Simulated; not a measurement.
## SnSb (F-43m): following an unstable mode

Aim: this structure of SnSb (F-43m) is to be tested for unstable modes, and one is followed downhill.

Program: an electronic-structure code. Level of theory: DFT PBEsol, scalar-relativistic, plane waves, PAW; PAW set soft_1. Results are calculated unless marked as measured.

## Step 1: Starting point

It takes space group F-43m (No. 216, cubic). The conventional cell has a = 6.772 Å, b = 6.772 Å, c = 6.772 Å, α = 90.00°, β = 90.00°, γ = 90.00°. Sn has 4 Sb at 2.93 Å nearest. Nearest to Sb lie 4 Sn at 2.93 Å. Farther neighbours are not listed.

Coordinates:

```cif
data_structure
_symmetry_space_group_name_H-M 'F-43m'
_symmetry_Int_Tables_number 216
_cell_length_a 6.7718
_cell_length_b 6.7718
_cell_length_c 6.7718
_cell_angle_alpha 90.000
_cell_angle_beta 90.000
_cell_angle_gamma 90.000
_cell_volume 310.54
loop_
_atom_site_label
_atom_site_type_symbol
_atom_site_symmetry_multiplicity
_atom_site_Wyckoff_symbol
_atom_site_fract_x
_atom_site_fract_y
_atom_site_fract_z
_atom_site_occupancy
Sn1 Sn 4 a 0.00000 0.00000 0.00000 1
Sb1 Sb 4 c 0.25000 0.25000 0.25000 1
```

## Step 2: Phonons on a q mesh

The cell comes from relaxations at this level that are not shown. Stability and thermal properties need the whole zone. Linear response on a 4×4×4 q mesh gives force constants as far as a supercell of that size would.

input.yaml

```yaml
crystal:
  lattice:
    - [0.0, 3.3859000584, 3.3859000584]
    - [3.3859000584, 0.0, 3.3859000584]
    - [3.3859000584, 3.3859000584, 0.0]
  atoms:
    - { symbol: Sn, position: [0.0, 0.0, 0.0] }
    - { symbol: Sb, position: [0.75, 0.75, 0.75] }
kpoints:
  mp_grid: { grid: [12, 12, 12] }
hamiltonian:
  xc: pbesol
  pseudopotentials: { kind: paw, paw: { folder: soft_1 }, xc_functional: pbe }
scf:
  occupations: { method: methfessel_paxton, width: 0.2 }
output:
  eigenvalues: true
phonons:
  method: dfpt
  qmesh: [4, 4, 4]
  temperatures: { t_max: 1000, t_step: 50 }
  qpath:
    path:
      - [[0.0, 0.0, 0.0], [-0.5, -0.5, 0.0], [-0.375, -0.375, 0.25]]
      - [[-0.375, 0.0, 0.375], [0.0, 0.0, 0.0], [0.0, 0.0, 0.5], [-0.5, -0.25, 0.25], [-0.5, -0.5, 0.0]]
    npoints: 10
```

The run is started by

```
> dft run input.yaml --threads 4 --pin off --max-ram 10240MiB --backend cpu --events-out ev --progress --plain --runs-dir out
```

Numbers of over 12 decimals in the logs are rounded to 6 here.

Output:

```text
Engine: dft, aarch64-unknown-linux-gnu
Pseudopotentials: kind: paw
Pseudopotential: Sn, paw, valence charge 14, recommended cutoff 420 eV (normal), soft_1/Sn.paw
Pseudopotential: Sb, paw, valence charge 15, recommended cutoff 420 eV (normal), soft_1/Sb.paw
Functional definition: PBEsol
  exchange = pbesol_x
  correlation = pbesol_c
Crystal: 2 atoms, lattice volume = 77.634 Å³
Basis set: ecut = 420 eV, 1471 PW (Γ), exchange–correlation on 72×72×72 points (8 copies of the dense FFT grid, shifted against one another)
Bands: 19, of which v1, the nominal top of the filled ones, is band 15 counted from 1 (14 counted from 0)
Symmetry: 24 space group operations
k-points: 72 of 1728 (time reversal used)
Non-local potential: Sn, projectors of the file, l = 0: 2, l = 1: 2, l = 2: 2, l = 3: 1
Non-local potential: Sb, projectors of the file, l = 0: 2, l = 1: 2, l = 2: 2, l = 3: 1
PAW form: soft (Blöchl's): semilocal exchange-correlation on the pseudo side does not see the compensation charge
PAW frozen core: Sn, regenerated for the run's functional, and the local potential with it (the file was generated under x = pbe(κ = 0.804, μ = 0.219515), c = pbe(β = 0.066725))
PAW frozen core: Sb, regenerated for the run's functional, and the local potential with it (the file was generated under x = pbe(κ = 0.804, μ = 0.219515), c = pbe(β = 0.066725))
PAW one-centre angular grid: Sn, 590 points (default); XC on 64 Gauss nodes
PAW one-centre angular grid: Sb, 590 points (default); XC on 64 Gauss nodes
Initial density: superposition of atomic densities (chi_scale 0.1, normalization cell, long waves kept (reshape's long-wave potential 0.00 eV rms))
Initial wavefunctions: pseudopotential atomic-orbital guess
Functional: x = pbesol(κ = 0.804, μ = 0.123457), c = pbesol(β = 0.046)
SCF iter   1: F=—  HF=-12357.554854 eV  |F-HF|=—  |Δ(HF+E_count)|=         —  Δρ=1.54e-2  dr2=2.14e-1  ethr=3.10e-3  ⟨swp⟩=5.8  Hψ=7085  notcnv=0
preconditioner: auto → LDOS  [metal: Δε(μ)=0.006 eV  Ē_g=8.294 eV  σ=0.200 eV  W_gap=0.03  n_scr=14 (ndim 8)  ℏωp=12.6 eV  f_vac=0.056  D(μ)=2.19/eV (n_scr^D=14)  β→1.0]
SCF iter   2: F=—  HF=-12357.506741 eV  |F-HF|=—  |Δ(HF+E_count)|=   4.81e-2  S|Δr|=    0.00e0  Δρ=4.08e-3  dr2=1.66e-2  ethr=7.39e-4  ⟨swp⟩=2.3  Hψ=3035  notcnv=0  defer=1
SCF iter   3: F=—  HF=-12357.505880 eV  |F-HF|=—  |Δ(HF+E_count)|=   8.61e-4  S|Δr|=    0.00e0  Δρ=2.12e-3  dr2=2.85e-3  ethr=5.73e-5  ⟨swp⟩=2.0  Hψ=2427  notcnv=0  defer=1
SCF iter   4: F=—  HF=-12357.504804 eV  |F-HF|=—  |Δ(HF+E_count)|=   1.08e-3  S|Δr|=    0.00e0  Δρ=5.54e-4  dr2=5.16e-4  ethr=9.82e-6  ⟨swp⟩=2.0  Hψ=2426  notcnv=0  defer=1
SCF iter   5: F=—  HF=-12357.504794 eV  |F-HF|=—  |Δ(HF+E_count)|=   1.02e-5  S|Δr|=    0.00e0  Δρ=1.55e-4  dr2=3.15e-5  ethr=1.78e-6  ⟨swp⟩=2.7  Hψ=2456  notcnv=0  defer=1
SCF iter   6: F=—  HF=-12357.504800 eV  |F-HF|=—  |Δ(HF+E_count)|=   6.28e-6  S|Δr|=    0.00e0  Δρ=5.56e-5  dr2=2.71e-6  ethr=1.09e-7  ⟨swp⟩=2.0  Hψ=2429  notcnv=0  defer=1
SCF iter   7: F=—  HF=-12357.504799 eV  |F-HF|=—  |Δ(HF+E_count)|=   1.37e-6  S|Δr|=    0.00e0  Δρ=7.30e-6  dr2=4.61e-8  ethr=9.34e-9  ⟨swp⟩=2.0  Hψ=2099  notcnv=0  defer=1
SCF iter   8: F=—  HF=-12357.504799 eV  |F-HF|=—  |Δ(HF+E_count)|=   3.69e-8  S|Δr|=    0.00e0  Δρ=9.88e-7  dr2=1.16e-9  ethr=1.59e-10  ⟨swp⟩=2.6  Hψ=2197  notcnv=0  defer=1
SCF iter   9: F=—  HF=-12357.504799 eV  |F-HF|=—  |Δ(HF+E_count)|=  8.06e-10  S|Δr|=    0.00e0  Δρ=2.18e-7  dr2=8.44e-11  ethr=3.99e-12  ⟨swp⟩=2.0  Hψ=2089  notcnv=0  defer=1
SCF iter  10: F=-12357.504799 eV  HF=-12357.504799 eV  |F-HF|=5.46e-12  |Δ(HF+E_count)|=  7.46e-11  S|Δr|=    0.00e0  Δρ=5.05e-8  dr2=5.23e-12  ethr=1.00e-12  ⟨swp⟩=6.6  Hψ=6054  notcnv=0
SCF 1 converged in 10 iterations: F = -12357.504799 eV  dr2 = 5.23e-12
  greatest PAW one-centre occupation: 0.996 electrons in one spin orbital (limit 2), on the Sb atom at site 1 (counted from 0), in its partial waves of l = 2
phonons: the bands overlap, so this run is a metal and interpolates without the dipole-dipole term. If the crystal is really an insulator or semiconductor, its LO-TO splitting is missing
NSCF: frozen V_eff on 72 k-points
WARN: eigensolver did not converge in 5 slots of this pass, the one above among them; of largest residual over every band (k=15): 1 band(s) unlocked (lowest unlocked band 18, counted from 0; max residual 1.86e-5 eV among the unlocked bands, 1.86e-5 eV over every band); of lowest unlocked band (k=15): band 18
NSCF: frozen V_eff on 163 k-points
DFPT response loops at q = (0, 0, 0) (fractional): preconditioner auto → Kerker (q_TF=auto, 2.315 Å⁻¹) (partly filled bands, converged f_vac=0.116); β = 1.00, the filter's whole step (`scf.mixing.beta` (0.50) is not read by the response loops under this deck's `scf.mixing.preconditioner`; to damp them name `kerker` or `kerker_dos`, under which they read `scf.mixing.beta`, and type it under 1.00, their step now; both keys bind the ground state too); Broyden in place of MSR1
NSCF: frozen V_eff on 1872 k-points
DFPT response loops at q = (0, 0, 0.25) (fractional): mixed as the last ones told, above
NSCF: frozen V_eff on 952 k-points
DFPT response loops at q = (0, 0, -0.5) (fractional): mixed as the last ones told, above
NSCF: frozen V_eff on 1020 k-points
DFPT response loops at q = (0, 0.25, 0.25) (fractional): mixed as the last ones told, above
NSCF: frozen V_eff on 3456 k-points
DFPT response loops at q = (0, 0.25, -0.5) (fractional): mixed as the last ones told, above
NSCF: frozen V_eff on 1872 k-points
DFPT response loops at q = (0, 0.25, -0.25) (fractional): mixed as the last ones told, above
NSCF: frozen V_eff on 560 k-points
DFPT response loops at q = (0, -0.5, -0.5) (fractional): mixed as the last ones told, above
NSCF: frozen V_eff on 1020 k-points
DFPT response loops at q = (0.25, -0.5, -0.25) (fractional): mixed as the last ones told, above
SCF converged after 10 iterations
Stability not checked: this state was not tested for a lower state beside it, because cold or Methfessel-Paxton smearing, or corrected tetrahedra, fill the levels in a way that the test cannot read (fill_not_monotonic; see scf.lower_state_search)
Free energy (F): -12357.504799 eV
Harris-Foulkes:  -12357.504799 eV  (|F-HF|=5.46e-12)
Internal energy: -12357.501835 eV  (E = F + TS)
E sigma→0 (E₀):  -12357.504058 eV
Entropy (-TS):   -0.002964 eV (-1.482 meV/atom)
Fermi energy:    6.936993 eV
--- Per-component energies (eV) ---
  E_band       = -355.370082
  E_kinetic    = 330.332045
  E_local      = -3288.996789  (includes V_loc(G=0)·N_el)
  E_nonlocal   = 538.688354
  E_hartree    = 1457.734212
  E_xc         = -221.898290
  E_vxc        = -169.784788  (∫ρ·V_xc dr)
  E_paw        = -8763.646505  (= ΣΔE_a)
  E_vpaw       = -681.077778  (= ΣTr[D̂ρ^β])
  E_aug_tail   = 0.000431  (compensation charges beyond the density's cutoff)
  E_ewald      = -2410.331988
  E_core_change = 0.616695  (= ΣΔE_core)
  E_smearing   = -0.002964  (= −TS)
  E_closure    = -0.000000  (closes the sum)
  Σ components = -12357.504799   (vs F -12357.504799, Δ=0.00e0)
--- Band table (eV; the first three rows and the last of 72) ---
  k-point 0: bands = [... 11 lower, 3.4377, 5.5527, 5.5527, 5.5527, 8.0179, 8.0179, 8.0179, 10.9056]
  k-point 1: bands = [... 11 lower, 3.0531, 5.4635, 5.4635, 5.6862, 8.1447, 8.1447, 8.1490, 11.2136]
  k-point 2: bands = [... 11 lower, 2.2473, 5.2561, 5.2561, 5.7525, 8.4394, 8.4394, 8.6604, 11.8981]
  k-point 71: bands = [... 11 lower, -0.9224, 3.2214, 3.2889, 8.3237, 8.8681, 9.5912, 10.1167, 13.5929]
--- Phonons (Γ-DFPT): 2 representative perturbations + reference (Σ response iterations 6) ---
  ASR residual: 4.476e-5 → 0.000e0 eV/Å²; symmetrization residual: 2.640e-5 eV/Å²
  ASR residual per site (eV/Å²): 4.48e-5 4.42e-5
  Γ frequencies (cm⁻¹): 0.00 0.00 0.00 136.69 136.69 136.69
--- Phonons (arbitrary-q DFPT): 8 irreducible q on the 4×4×4 mesh ---
  q = [0.0000, 0.0000, 0.0000] (star 1, of the zone-centre solve; hermiticity 1.28e-5, symmetrization 2.78e-12): -0.00 0.00 0.00 136.69 136.69 136.69
  q = [0.0000, 0.0000, 0.2500] (star 8, 2 solved perturbations on 936 of 1728 k-point pairs; hermiticity 1.09e-5, symmetrization 6.65e-12): -13.63 -13.63 16.09 131.73 141.03 141.03
  q = [0.0000, 0.0000, -0.5000] (star 4, 2 solved perturbations on 476 of 1728 k-point pairs; hermiticity 1.46e-5, symmetrization 1.22e-11): -14.81 -14.81 73.85 92.90 140.17 140.17
  q = [0.0000, 0.2500, 0.2500] (star 6, 4 solved perturbations in 1608 linear systems a pass and spin channel, the states on 510 of 1728 k-point pairs; hermiticity 8.75e-6, symmetrization 1.37e-12): -25.51 -25.51 39.18 113.65 143.67 143.67
  q = [0.0000, 0.2500, -0.5000] (star 24, 4 solved perturbations in 5328 linear systems a pass and spin channel, the states on 1728 of 1728 k-point pairs; hermiticity 7.59e-6, symmetrization 6.37e-12): -24.77 -21.42 63.05 104.82 124.98 134.12
  q = [0.0000, 0.2500, -0.2500] (star 12, 4 solved perturbations in 2892 linear systems a pass and spin channel, the states on 936 of 1728 k-point pairs; hermiticity 9.50e-6, symmetrization 9.36e-12): -35.60 -19.11 49.13 116.05 122.34 138.63
  q = [0.0000, -0.5000, -0.5000] (star 3, 4 solved perturbations in 886 linear systems a pass and spin channel, the states on 280 of 1728 k-point pairs; hermiticity 1.71e-6, symmetrization 1.14e-12): 22.63 22.63 68.52 107.16 128.39 128.39
  q = [0.2500, -0.5000, -0.2500] (star 6, 4 solved perturbations in 1544 linear systems a pass and spin channel, the states on 510 of 1728 k-point pairs; hermiticity 6.03e-6, symmetrization 4.19e-12): -32.71 -16.65 68.46 112.33 117.35 121.05
  sum rule: each row above includes the acoustic sum rule's correction from the zone centre's row sums; it moved no ω² by more than (0.32 cm⁻¹)²
  mesh force constants: q→R imaginary residual 6.54e-18; ASR residual 4.476e-5 → 0.000e0 eV/Å²; symmetrization residual 3.553e-15 eV/Å²
  interpolated dispersion: 62 rows × 6 modes
  density of states and harmonic sums: on the 16×16×16 q-mesh, interpolated from the force constants of a 4×4×4 supercell (no non-analytic term)
  largest difference from the sums on the solved wave vectors: F 8.18e-2 eV, S 1.01e-4 and C_V 1.94e-5 eV/K
  zero-point energy: 0.026897 eV/cell   skipped modes (ω ≤ 0): 247, of them read as no rigid motion or as one in doubt: 244 (1.696e0 modes/cell left out, lowest -37.94 cm⁻¹)   left out of the sums: 2.83e-1 of the cell's modes: C_V's classical limit lies that fraction below 3 k_B per atom; for a crystal, a wire or a layer, F and S can be off by more, and a phonons.interpolated_qmesh denser along its periods is the remedy for the sampling
```

Run time: 11 min. Hardware: 4 threads of Arm Neoverse V1, shared host; peak memory 5.4 GiB.

Numbers from this step:

- volume per atom: 38.82 Å³
- gap on the k-mesh: 0 eV
- sum-rule residual before enforcement: 4.48e-5 eV/Å²
- lowest frequency on the path: -38.04 cm⁻¹
- point group: -43m
- highest frequency on the path or at a solved wavevector: 144.9 cm⁻¹
- highest optical mode at the zone centre (no LO-TO term): 136.7 cm⁻¹
- lowest optical zone-centre mode: 136.7 cm⁻¹
- lowest mode on the q mesh (acoustic modes at Γ apart): -35.6 cm⁻¹

Frequencies (cm⁻¹) solved at each irreducible wavevector; negative means imaginary. Frequencies by wavevector, by row:

| q in reciprocal lattice units | star | mode 1 | mode 2 | mode 3 | mode 4 | mode 5 | mode 6 |
| --- | --- | --- | --- | --- | --- | --- | --- |
| 0 0 0 | 1 | 0 | 0 | 0 | 136.7 | 136.7 | 136.7 |
| 0 0 0.25 | 8 | -13.6 | -13.6 | 16.1 | 131.7 | 141 | 141 |
| 0 0 -0.5 | 4 | -14.8 | -14.8 | 73.8 | 92.9 | 140.2 | 140.2 |
| 0 0.25 0.25 | 6 | -25.5 | -25.5 | 39.2 | 113.7 | 143.7 | 143.7 |
| 0 0.25 -0.5 | 24 | -24.8 | -21.4 | 63 | 104.8 | 125 | 134.1 |
| 0 0.25 -0.25 | 12 | -35.6 | -19.1 | 49.1 | 116 | 122.3 | 138.6 |
| 0 -0.5 -0.5 | 3 | 22.6 | 22.6 | 68.5 | 107.2 | 128.4 | 128.4 |
| 0.25 -0.5 -0.25 | 6 | -32.7 | -16.6 | 68.5 | 112.3 | 117.3 | 121 |

Interpolated from a 4×4×4 q mesh. The phonon branches at the labelled points (cm⁻¹):

| point | branch 1 | branch 2 | branch 3 | branch 4 | branch 5 | branch 6 |
| --- | --- | --- | --- | --- | --- | --- |
| Γ | 0 | 0 | 0 | 137 | 137 | 137 |
| halfway | -26 | -26 | 39 | 114 | 144 | 144 |
| X | 23 | 23 | 68 | 107 | 128 | 128 |
| halfway | 12 | 16 | 68 | 109 | 123 | 129 |
| U | -23 | 13 | 61 | 109 | 114 | 132 |
| jump to K | -23 | 13 | 61 | 109 | 114 | 132 |
| halfway | -38 | 7 | 37 | 127 | 135 | 139 |
| Γ | 0 | 0 | 0 | 137 | 137 | 137 |
| halfway | -14 | -14 | 16 | 132 | 141 | 141 |
| L | -15 | -15 | 74 | 93 | 140 | 140 |
| halfway | -33 | -8 | 64 | 99 | 126 | 134 |
| W | -33 | -17 | 68 | 112 | 117 | 121 |
| halfway | -18 | 11 | 69 | 110 | 123 | 125 |
| X | 23 | 23 | 68 | 107 | 128 | 128 |

The phonon branches as a text plot (rows in cm⁻¹):

```
    141 | *******            *********   ************
    133 |***     ***    *****   *********  **      *****
    126 |   *       ****       **            *        ****  *****
    118 |    **         **  ****              *         ******
    111 |      **   ***********                *         ********
    103 |        ***                                   **
     95 |                                       *******
     88 |
     80 |
     73 |                                        ****       ****
     65 |         *********                     *    *******    *
     57 |        *         **                  *
     50 |       *            **
     42 |      *               *              *
     34 |    **                 *            *
     27 |                        *
     19 |   *       ****                    *           *     ***
     12 |  *      **   ****      ****                  *
      4 | *                     *    *                       *
     -4 |*                 *         *****
    -11 | *      *      *      *    **  ******  **    *  *  * *
    -19 |  **   *        *   **     *     *   **  ****    **
    -27 |    ***          ***     **                **      **
    -34 |                    *****                    ******
         Γ           X  U|K            Γ         L        W     X
```

Symmetry leaves 8 wavevectors to solve. The lowest mode among them, the acoustic zeros apart, lies at q = (0, 0.25, -0.25) and is imaginary, 35.6i cm⁻¹, so the energy falls along it.

## Step 3: The mode frozen in, largest atomic shift 0 Å

The mode followed lies at q = (0.25, -0.5, -0.25) with frequency 32.7i cm⁻¹, one of the unstable modes though not the softest. At small amplitude the distorted cell has space group no. 121 by a symmetry search on the positions. The undistorted cell that holds it gives the zero of energy on the same k mesh.

System of this step: SnSb. Symmetry: F-43m, No. 216, cubic system. The conventional cell has a = 6.772 Å, b = 6.772 Å, c = 6.772 Å, α = 90.00°, β = 90.00°, γ = 90.00°. Nearest to Sn lie 4 Sb at 2.93 Å. Nearest to Sb lie 4 Sn at 2.93 Å. Farther neighbours are not listed.

input.yaml, the sections that differ from step 2:

```yaml
crystal:
  lattice:
    - [0.0, 0.0, -6.7718001168]
    - [6.7718001168, 0.0, 0.0]
    - [3.3859000584, -6.7718001168, -3.3859000584]
  atoms:
    - { symbol: Sn, position: [0.5, 0.5, 0.0] }
    - { symbol: Sn, position: [0.0, 0.0, 0.0] }
    - { symbol: Sn, position: [0.25, 0.75, 0.5] }
    - { symbol: Sn, position: [0.75, 0.25, 0.5] }
    - { symbol: Sb, position: [0.375, 0.375, 0.75] }
    - { symbol: Sb, position: [0.875, 0.875, 0.75] }
    - { symbol: Sb, position: [0.125, 0.625, 0.25] }
    - { symbol: Sb, position: [0.625, 0.125, 0.25] }
kpoints:
  mp_grid: { grid: [6, 6, 6] }
output:
  forces: true
  stress: true
  eigenvalues: true
# hamiltonian, scf: as in step 2
# phonons: removed
```

Output:

```text
[...]
Crystal: 8 atoms, lattice volume = 310.536 Å³
Basis set: ecut = 420 eV, 6075 PW (Γ), exchange–correlation on 96×96×120 points (8 copies of the dense FFT grid, shifted against one another)
Bands: 70, of which v1, the nominal top of the filled ones, is band 58 counted from 1 (57 counted from 0)
Symmetry: 32 space group operations
[...]
k-point 0: bands = [... 54 lower, 5.5545, 5.5545, 5.5556, 6.6856, 6.8615, 8.0193, 8.0193, 8.0199, ... 8 higher]
  k-point 1: bands = [... 54 lower, 5.3112, 5.3112, 6.0048, 6.6366, 7.0503, 7.7617, 7.7617, 7.8077, ... 8 higher]
  k-point 2: bands = [... 54 lower, 4.8242, 4.8242, 6.6941, 6.7275, 7.0064, 7.0064, 7.1878, 7.1878, ... 8 higher]
  k-point 29: bands = [... 54 lower, 4.6650, 4.6650, 5.9204, 5.9204, 6.6053, 6.6053, 8.9942, 8.9942, ... 8 higher]
[key lines of the parts left out:]
SCF converged after 8 iterations
Free energy (F): -49430.002536 eV
Fermi energy:    6.928279 eV
P = ⅓ Tr σ = 0.0622 GPa (0.622 kbar)
```

It took 16 s on 4 threads; peak memory 0.95 GiB.

Numbers from this step:

```
pressure                         : 0.06216 GPa
energy from the undistorted cell : 0 meV/atom
```

The run ends at a pressure of 0.06 GPa.

## Step 4: The mode frozen in, largest atomic shift 0.22 Å

The atoms are moved along the unstable eigenvector, the largest shift by 0.22 Å, with the cell fixed.

input.yaml, the sections that differ from step 3:

```yaml
crystal:
  lattice:
    - [0.0, 0.0, -6.7718001168]
    - [6.7718001168, 0.0, 0.0]
    - [3.3859000584, -6.7718001168, -3.3859000584]
  atoms:
    - { symbol: Sn, position: [0.5, 0.5, 0.0] }
    - { symbol: Sn, position: [0.0, 0.0, 0.0] }
    - { symbol: Sn, position: [0.2337561656, 0.7337561656, 0.5324876689] }
    - { symbol: Sn, position: [0.7662438344, 0.2662438344, 0.4675123311] }
    - { symbol: Sb, position: [0.3948663587, 0.3551336413, 0.75] }
    - { symbol: Sb, position: [0.8551336413, 0.8948663587, 0.75] }
    - { symbol: Sb, position: [0.1448663587, 0.6448663587, 0.25] }
    - { symbol: Sb, position: [0.6051336413, 0.1051336413, 0.25] }
# kpoints, hamiltonian, scf, output: as in step 3
```

Output:

```text
[...]
Crystal: 8 atoms, lattice volume = 310.536 Å³
Basis set: ecut = 420 eV, 6075 PW (Γ), exchange–correlation on 96×96×120 points (8 copies of the dense FFT grid, shifted against one another)
Bands: 70, of which v1, the nominal top of the filled ones, is band 58 counted from 1 (57 counted from 0)
Symmetry: 8 space group operations
[...]
k-points: 30 of 216 (time reversal used)
[...]
k-point 0: bands = [... 54 lower, 5.5928, 5.5931, 5.5931, 6.5573, 6.7747, 7.7652, 7.9833, 7.9833, ... 8 higher]
  k-point 1: bands = [... 54 lower, 5.3505, 5.3505, 6.0365, 6.4764, 6.9623, 7.4882, 7.7606, 7.8846, ... 8 higher]
  k-point 2: bands = [... 54 lower, 4.8674, 4.8674, 6.3099, 6.7084, 7.0153, 7.1070, 7.1070, 7.1575, ... 8 higher]
  k-point 29: bands = [... 54 lower, 4.7222, 4.8642, 5.8814, 5.9189, 6.5785, 6.5798, 8.6947, 8.9350, ... 8 higher]
[key lines of the parts left out:]
SCF converged after 8 iterations
Free energy (F): -49430.019402 eV
Fermi energy:    6.868158 eV
P = ⅓ Tr σ = -0.4275 GPa (-4.275 kbar)
```

It took 16 s on 4 threads; peak memory 0.95 GiB; 64 s of CPU time.

Numbers from this step:

| Item | Value |
| --- | --- |
| pressure | -0.4275 GPa |
| energy from the undistorted cell | -2.762 meV/atom |

The energy, extrapolated to zero smearing, is -2.76 meV/atom against the undistorted cell.

The run ends at a pressure of -0.43 GPa, with forces up to 0.12 eV/Å.

[end of part 1 of 3]

[Logs are printed without paths, hosts, clocks, repeated set-up lines and the standing remarks that a program may print on its own settings, such as how far it seeks lower states.]

[Hosts, paths, dates, database ids (printed as entryN), source tags and the programs' standing remarks are cut or masked in the printed files.]
